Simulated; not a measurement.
# SiO2 (P3_121): Cr_Si, q = +1, part 2 of 2

Aim: the structure, spin and electronic states of Cr_Si in SiO2 (P3_121) with charge +1. The model is a cell of 72 host atoms with 1 Si taken out and 1 Cr put in.

Plane-wave PAW DFT, r2SCAN; relaxation and single points of a defect supercell at fixed charge in a uniform background.

So far: The structure; Geometry, r2SCAN.

## Step 3: Levels and charges at this geometry

Level of this step: plane-wave PAW DFT, r2SCAN; single point of a charged defect supercell on the structure relaxed with r2SCAN; PAW set soft_1.

Defect states can disperse in a cell of this size, so the energy is taken again at a 2×2×2 shifted mesh, on the relaxed structure. This run also reports how far each state near the gap is spread, and the spin density at the nuclei.

The sampling is now a 2×2×2 shifted mesh.

Contents of qp1_M1.point/input.yaml:

```yaml
crystal:
  checkpoint: "../qp1_M1.relax.run"
  host: checkpoint
total_charge: 1
basis:
  ecutwfc: 500
  xc_grid: 2
hamiltonian:
  xc: r2scan
  pseudopotentials: { kind: paw, paw: { folder: soft_1 } }
kpoints:
  mp_grid: { grid: [2, 2, 2], shift: [0.5, 0.5, 0.5] }
magnetization:
  spin_polarized: true
  initial_magnetization: 1
  spin_locking: { lock_magnetization: hard }
scf:
  occupations: { method: fermi_dirac, width: 0.01 }
  max_iter: 80
output:
  forces: true
  eigenvalues: true
  charged_corrections:
    epsilon: [2.49, 2.49, 2.52]
    static_epsilon: [4.64, 4.64, 4.86]
    defect_position: [0.265514, 0.265514, 0.5]
  eigenstates: { localisation: true }
  populations: true
  efg: {}
  band_densities: [{ bands: [v1, v1] }, { bands: [c1, c1] }]
  write_density: true
  write_potential: true
  volumetric_format: npy
  elf: true
checkpoint:
  read: "../qp1_M1.relax.run"
  write: "../qp1_M1.point.run"
  compress: false
  write_wavefunctions: false
  write_every: 100000
```

Started as:

```console
dft run input.yaml --threads 4 --pin off --max-ram 15073MiB --backend cpu --events-out ev --progress --plain --runs-dir out
```

Numbers of over 12 decimals in the logs are rounded to 6 here.

Output:

```text
[...]
crystal.checkpoint: the structure is that of <dir>, a `relax` run, at its step 6: its result, under r2scan at a charge of 1 e; 72 atoms read, 1 with a starting moment; crystal.structure_sha256 for this input is
[...]
Crystal: 72 atoms, lattice volume = 908.797 Å³
Basis set: ecut = 500 eV, 23025 PW (Γ), exchange–correlation on 144×144×160 points (8 copies of the dense FFT grid, shifted against one another)
Bands: 269, of which v1, the nominal top of the filled ones, is band 197 counted from 1 (196 counted from 0)
Symmetry: 1 space group operations
[...]
k-points: 4 of 8 (time reversal used)
[...]
Stability of the state it starts from, as read at its close in the collinear treatment: not read, because the mixer in use, unlike msr1, does not test its closes by its own steps (another_mixer); its run was given moments
Starting moments: Σ|m| = 1 μB on 1 of 72 sites; this step starts from the density that it was given
[...]
SCF iter   6: F=-45465.991374 eV  HF=-45465.991374 eV  |F-HF|=4.09e-8  |Δ(HF+E_count)|=   9.17e-8  Δρ=2.03e-6 (↑2.03e-6 ↓1.35e-6)  dr2=4.23e-8  dr2_τ=5.14e-10  dr2_m=1.36e-9  M=1.000 μB ∫|m|=1.270 μB  ethr=2.54e-11  ⟨swp⟩=10.4  Hψ=13971  notcnv=0
SCF 1 converged in 6 iterations: F = -45465.991374 eV  dr2 = 4.23e-8
[...]
this state was not tested for a lower state beside it, because the mixer in use, unlike msr1, does not test its closes by its own steps (another_mixer; see scf.mixing.algorithm and scf.lower_state_search)
SCF converged after 6 iterations
Magnetization: 1.0000 μB (197.0000 up, 196.0000 down)
Absolute magnetization: 1.2851 μB (∫|ρ↑−ρ↓|, with the PAW one-centre terms)
[...]
Per-site moments (μB) at R_I (Å): [(2.4048053648496124e-6, 0.665345), (0.000780193, 0.659098), (1.7098989711985975e-5, 0.664022), [... 69 left out ...]
Free energy (F): -45465.991374 eV
[...]
Internal energy: -45465.991374 eV  (E = F + TS)
E sigma→0 (E₀):  -45465.991374 eV
Fermi energy:    3.428937 (↑ 3.428937, ↓ 3.346779) eV
[...]
--- Forces (eV/Å), atoms counted from 1 ---
  atom   1  Si    -0.00023861    -0.00206134    -0.00105838
  atom   2  Si     0.00204951     0.00168315    -0.00062740
  [... 1 atom left out ...]
  atom   4  O     -0.00801990    -0.00200397    -0.01204398
  [... 4 atoms left out ...]
  atom   9  O      0.00377139     0.00097440    -0.00082319
  atom  10  Cr     0.00847439     0.00389368    -0.00117549
  [... 1 atom left out ...]
  atom  12  Si     0.00089758     0.00320404     0.00084099
  [... 1 atom left out ...]
  atom  14  O     -0.00075490    -0.00077868     0.00226621
  [... 1 atom left out ...]
  atom  16  O     -0.00077519    -0.00367684     0.00951011
  [... 13 atoms left out ...]
  atom  30  Si     0.00191488    -0.00357302    -0.00576952
  [... 7 atoms left out ...]
  atom  38  Si    -0.01021033     0.00049422     0.00536437
  [... 6 atoms left out ...]
  atom  45  O     -0.00329714    -0.00001159     0.00014195
  [... 27 atoms left out ...]
  max |Σ_I F_I| component: 2.53e-3 eV/Å
--- PAW observables at the nuclei: V_zz in 10²¹ V/m², potentials from the cell's mean, atoms counted from 1 ---
  [... 2 lines on atoms farther from the defect left out ...]
  atom   2  Si V_zz =    +2.731228   η = 0.1328   by run symmetry: allowed
            electrostatic potential = -1353.860434 V   contact ρ = 12845.398576 e/Å³   contact ρ_s (e/Å³): all electrons +0.049314, valence +0.049065
  [... 2 lines on atoms farther from the defect left out ...]
  atom   4  O  V_zz =    +7.063997   η = 0.6666   by run symmetry: allowed
[...]
atom   9  O  V_zz =    +6.673714   η = 0.6204   by run symmetry: allowed
[...]
atom  10  Cr V_zz =    -9.177453   η = 0.1724   by run symmetry: allowed
[...]
atom  12  Si V_zz =    +2.734173   η = 0.1322   by run symmetry: allowed
[...]
atom  14  O  V_zz =    +6.660755   η = 0.6182   by run symmetry: allowed
[...]
atom  16  O  V_zz =    +7.061776   η = 0.6652   by run symmetry: allowed
[...]
atom  30  Si V_zz =    +3.221577   η = 0.3355   by run symmetry: allowed
[...]
atom  38  Si V_zz =    +3.220883   η = 0.3368   by run symmetry: allowed
[...]
atom  45  O  V_zz =    +8.945965   η = 0.2600   by run symmetry: allowed
[...]
F Makov-Payne    = n/a  (the rows are of the electrons' constant alone; dft place-levels tells what screens the charge)
[...]
--- Band table (eV; the first three rows and the last of 8) ---
[...]
[... further k-points left out ...]
--- Löwdin populations: 72 sites ---
  site symbol       q [e]    m [muB]
     0     Si      2.1926     0.0001
     1     Si      2.2017     0.0046
  [... 1 atom left out ...]
     3      O      6.5865     0.0226
  [... 4 atoms left out ...]
     8      O      6.5632     0.0013
     9     Cr     12.5301     0.9058
  [... 1 atom left out ...]
    11     Si      2.2017     0.0046
  [... 1 atom left out ...]
    13      O      6.5632     0.0011
  [... 1 atom left out ...]
    15      O      6.5865     0.0223
  [... 13 atoms left out ...]
    29     Si      2.2039     0.0064
  [... 7 atoms left out ...]
    37     Si      2.2038     0.0064
  [... 6 atoms left out ...]
    44      O      6.7836     0.0011
  [... 27 atoms left out ...]
  spilling = 0.013066 (of n_electrons = 393.000000)
--- Band densities, each state counted as filled ---
  window                                       electrons  max residual (eV)  cut levels
  bands: [v1, v1]                    1.000000 + 1.000000             1.5e-4           0
  bands: [c1, c1]                    1.000000 + 1.000000             4.7e-4           0
```

The job ended after 4 min (4 threads of Arm Neoverse V2, shared host; peak memory 6.3 GiB).

Under r2SCAN at a 2×2×2 shifted mesh the largest force component on this structure is 0.01 eV/Å.

States next to the filling edge at the first k-point, on the run's own zero (eigenstates.tsv). The participation number counts the atoms that a state is spread over, of 72; bands count from 0.

| spin | band | energy (eV) | occupation | participation | largest share on | share |
| --- | --- | --- | --- | --- | --- | --- |
| down | 190 | 1.960 | 1.00 | 34.8 | O72 | 0.06 |
| down | 191 | 2.017 | 1.00 | 29.0 | O23 | 0.08 |
| down | 192 | 2.041 | 1.00 | 29.0 | O61 | 0.07 |
| down | 193 | 2.085 | 1.00 | 28.0 | O18 | 0.07 |
| down | 194 | 2.100 | 1.00 | 33.7 | O63 | 0.07 |
| down | 195 | 2.119 | 1.00 | 27.2 | O67 | 0.08 |
| down | 196 | 4.569 | 0.00 | 2.1 | Cr10 | 0.67 |
| down | 197 | 5.579 | 0.00 | 1.8 | Cr10 | 0.73 |
| down | 198 | 5.786 | 0.00 | 2.2 | Cr10 | 0.66 |
| down | 199 | 5.902 | 0.00 | 2.2 | Cr10 | 0.65 |
| down | 200 | 6.112 | 0.00 | 2.3 | Cr10 | 0.64 |
| up | 191 | 2.017 | 1.00 | 28.9 | O23 | 0.08 |
| up | 192 | 2.041 | 1.00 | 28.6 | O61 | 0.07 |
| up | 193 | 2.085 | 1.00 | 28.0 | O18 | 0.07 |
| up | 194 | 2.099 | 1.00 | 33.5 | O63 | 0.07 |
| up | 195 | 2.118 | 1.00 | 27.2 | O67 | 0.08 |
| up | 196 | 3.125 | 1.00 | 2.9 | Cr10 | 0.55 |
| up | 197 | 3.733 | 0.00 | 2.7 | Cr10 | 0.59 |
| up | 198 | 5.119 | 0.00 | 2.5 | Cr10 | 0.61 |
| up | 199 | 5.565 | 0.00 | 2.3 | Cr10 | 0.65 |
| up | 200 | 5.726 | 0.00 | 2.5 | Cr10 | 0.61 |
| up | 201 | 9.558 | 0.00 | 65.9 | O16 | 0.02 |

Under r2SCAN at the first k-point of a 2×2×2 shifted mesh, the highest filled state is spin up, spread over 3 of 72 atoms, and the lowest empty one, 0.61 eV above it, is spin up, spread over 3 of 72 atoms.

Valence electrons by atom (Löwdin), nearest atoms first, with the excess over far atoms of the same element, which can also hold differences between inequivalent host sites (the log counts sites from 0):

| atom | distance from the centre (Å) | electrons | excess |
| --- | --- | --- | --- |
| Cr10 | 0.03 | 12.530 | - |
| O4 | 1.67 | 6.586 | -0.200 |
| O16 | 1.68 | 6.586 | -0.200 |
| O14 | 1.71 | 6.563 | -0.223 |
| O9 | 1.71 | 6.563 | -0.223 |
| Si2 | 3.14 | 2.202 | 0.009 |
| Si12 | 3.16 | 2.202 | 0.009 |
| Si38 | 3.16 | 2.204 | 0.011 |

The largest moments in the atoms' spheres: Cr10 0.78, O4 0.01, O16 0.01, O14 0.00, O9 0.00, O34 0.00 μB.

Isotropic hyperfine couplings from the contact spin densities (Fermi contact term with core polarisation, no dipolar part), the largest:

| atom | isotope | distance from the centre (Å) | contact spin density (e/Å³) | A (MHz) |
| --- | --- | --- | --- | --- |
| Cr10 | 53Cr | 0.03 | -0.683 | 25.6 |
| Si30 | 29Si | 3.16 | 0.110 | -14.4 |
| Si38 | 29Si | 3.16 | 0.110 | -14.4 |
| Si2 | 29Si | 3.14 | 0.0493 | -6.5 |
| Si12 | 29Si | 3.16 | 0.0492 | -6.5 |
| O4 | 17O | 1.67 | 0.0330 | -3.0 |
| O16 | 17O | 1.68 | 0.0326 | -2.9 |
| O9 | 17O | 1.71 | 0.0312 | -2.8 |
| O14 | 17O | 1.71 | 0.0312 | -2.8 |
| O32 | 17O | 3.50 | 0.0172 | -1.5 |

Spin density in the ac plane at fractional y = 0.266, through the centre, with atoms of Si and O and Cr within 0.45 Å of it.

Ten even steps from '0' (0.0 e/Å³) to '9' (1.3 e/Å³), each cell a mean:
```
0000000000000000000000000000
0000000000000000000000000000
0000000000000000000000000000
0000000000000000000000000000
0000000000000000000000000000
0000000000000000000000000000
0000000000000000000000000000
0000000000000000000000000000
0000000000000000000000000000
0000000100000000000000000000
0000003620000000000000000000
0000003971000000000000000000
0000002771000000000000000000
0000000230000000000000000000
0000000000000000000000000000
0000000000000000000000000000
0000000000000000000000000000
0000000000000000000000000000
0000000000000000000000000000
0000000000000000000000000000
0000000000000000000000000000
0000000000000000000000000000
0000000000000000000000000000
0000000000000000000000000000
```
Columns run along a (9.8 Å), rows up along c (10.8 Å). Atoms in or near the plane, at fractional coordinates: Si at (0.27, 0.00), Si at (0.99, 0.33), O at (0.44, 0.45), Cr at (0.27, 0.50), Si at (0.00, 0.83), O at (0.43, 0.94), Si at (0.77, 0.00), Si at (0.51, 0.33), O at (0.93, 0.44), Si at (0.77, 0.50), Si at (0.50, 0.83), O at (0.93, 0.94).

Valence density in the ac plane at fractional y = 0.266, through the centre, with atoms of Si and O and Cr within 0.45 Å of it. It is the smooth field of the valence electrons, not physical close to the nuclei.

Values in e/Å³, 13 rows by 16 columns, each cell a mean:
```
 0  0  1  1  0  1  4  3  0  0  1  1  0  1  4  3
 0  1  2  1  0  0  1  1  0  1  2  1  0  0  1  1
 0  0  0  0  0  0  0  0  0  0  0  0  0  0  0  0
 1  0  0  0  0  0  0  0  1  0  0  0  0  0  0  0
 0  0  0  0  0  0  0  0  0  0  0  0  0  0  0  0
 0  0  0  1  3  1  0  0  0  0  0  0  0  0  0  0
 0  0  0  4 13  3  2  2  0  0  0  0  0  1  2  2
 0  0  2  1  1  1  2  3  1  0  1  1  0  1  3  3
 0  0  1  1  0  0  0  0  0  0  1  1  0  0  0  0
 1  0  0  0  0  0  0  0  1  0  0  0  0  0  0  0
 0  0  0  0  0  0  0  0  0  0  0  0  0  0  0  0
 0  0  0  0  0  0  0  0  0  0  0  0  0  0  0  0
 0  0  0  0  0  0  1  0  0  0  0  0  0  0  1  0
```
Columns run along a (9.8 Å), rows up along c (10.8 Å). Atoms in or near the plane, at fractional coordinates: Si at (0.27, 0.00), Si at (0.99, 0.33), O at (0.44, 0.45), Cr at (0.27, 0.50), Si at (0.00, 0.83), O at (0.43, 0.94), Si at (0.77, 0.00), Si at (0.51, 0.33), O at (0.93, 0.44), Si at (0.77, 0.50), Si at (0.50, 0.83), O at (0.93, 0.94).

Electrostatic potential energy in the ac plane at fractional y = 0.266, through the centre, with atoms of Si and O and Cr within 0.45 Å of it. With pseudopotentials it is smooth inside the atoms' cores, unlike the true potential.

Ten even steps from '_' (-32 eV) to '@' (10 eV), each cell a mean:
```
@@@@@@@@%%==..::..::::__..++@@@@@@@@%%==..::..::::__..++
####%%##======--==**::____--####%%##======--==**::____--
..::++++::::**%%%%%%##==--::....++++::::**%%%%%%##==--::
::__::****##@@@@@@@@@@%%==__::....****##@@@@@@@@@@%%==__
..__--##@@@@@@@@@@@@@@%%++....__--##@@@@@@@@@@@@@@%%++..
====##%%@@@@@@@@@@@@@@%%##++====##%%@@@@@@@@@@@@@@@@##++
%%%%%%@@@@@@@@@@@@@@@@@@@@%%%%%%%%@@@@@@@@@@@@@@@@@@@@%%
@@@@@@@@@@@@@@@@@@@@@@@@@@@@@@@@@@@@@@@@@@@@@@@@@@@@@@@@
@@@@@@@@@@@@@@@@@@@@@@@@@@@@@@@@@@@@@@@@@@@@@@@@@@@@@@@@
@@@@@@@@@@%%##****##%%@@@@@@@@@@@@@@@@%%##**##%%@@@@@@@@
@@@@@@@@%%++::____--##%%@@@@@@@@@@@@%%**::__..==##@@@@@@
@@@@@@@@##::__..____++****%%@@@@@@@@%%--__++--__**####@@
@@@@@@%%##--______..--____::%%@@@@@@%%==..::..::::__..++
####%%##++++==----**==____..**##%%%%++==++--==**::____--
..::++++::::##%%%%%%%%**==--::::==**----##%%%%%%##==--::
::__--**++**%%@@@@@@@@%%++__..__..****##@@@@@@@@@@##--__
..__--##%%@@@@@@@@@@@@%%**..____..**%%@@@@@@@@@@@@##--__
--==##%%@@@@@@@@@@@@@@@@%%**--==**%%@@@@@@@@@@@@@@%%##==
%%%%%%@@@@@@@@@@@@@@@@@@@@%%%%%%%%@@@@@@@@@@@@@@@@@@@@%%
@@@@@@@@@@@@@@@@@@@@@@@@@@@@@@@@@@@@@@@@@@@@@@@@@@@@@@@@
@@@@@@@@@@@@@@@@@@@@@@@@@@@@@@@@@@@@@@@@@@@@@@@@@@@@@@@@
@@@@@@@@@@%%##**##%%@@@@@@@@@@@@@@@@@@%%######%%@@@@@@@@
@@@@@@@@%%**::....==##@@@@@@@@@@@@@@%%**::....==##@@@@@@
@@@@@@@@%%--..++--..**##%%@@@@@@@@@@%%--..++--..**##%%@@
```
Columns run along a (9.8 Å; values clipped at the 3rd and 97th percentile), rows up along c (10.8 Å). Atoms in or near the plane, at fractional coordinates: Si at (0.27, 0.00), Si at (0.99, 0.33), O at (0.44, 0.45), Cr at (0.27, 0.50), Si at (0.00, 0.83), O at (0.43, 0.94), Si at (0.77, 0.00), Si at (0.51, 0.33), O at (0.93, 0.44), Si at (0.77, 0.50), Si at (0.50, 0.83), O at (0.93, 0.94).

## Step 4: Summary of results

| Quantity | Value |
| --- | --- |
| charge | +1 |
| total moment | 1.00 μB, locked in the input |
| energy gained in the first finished relaxation of this state as set up | 3.86 eV, from the randomly displaced start |
| largest displacement from the ideal sites | 0.15 Å |
| neighbours of Cr10 | O 1.69, O 1.69, O 1.70, O 1.70, Si 3.15, Si 3.15, Si 3.16, Si 3.16 Å |
| move of Cr10 off its site | 0.04 Å |
| highest filled state at the first k-point | spin up, spread over 3 of 72 atoms |
| lowest empty state at the first k-point | 0.61 eV above it, spin up, spread over 3 of 72 atoms |
| largest moment in an atom's sphere | 0.78 μB on Cr10 |
| largest contact hyperfine coupling | 26 MHz (53Cr, Cr10) |

What this shows: At charge +1 the cell relaxes by 3.86 eV from its start (a figure that depends in part on that start) in its first finished relaxation; after the last one (r2SCAN) atoms stand up to 0.15 Å from the ideal sites; at the first k-point the highest filled state is spread over 3 of 72 atoms and the lowest empty one lies 0.61 eV above it. The energy fell by 3.859 eV from the randomly displaced start; against the sites as typed, O14 ends farthest off, by 0.15 Å, once the mean shift is taken out. Keep in mind: r2SCAN makes the gap too small and tends to spread out bound carriers.

[Logs are printed without paths, hosts, clocks, repeated set-up lines and the standing remarks that a program may print on its own settings, such as how far it seeks lower states.]

[Hosts, paths, dates, database ids (printed as entryN), source tags and the programs' standing remarks are cut or masked in the printed files.]

[A defect's name tells the site on which it was built; relaxed atoms can leave that site.]

[For some hosts the program warned that the k-mesh of the response run may be too coarse for force constants and the static dielectric constant; such warnings are not shown here.]
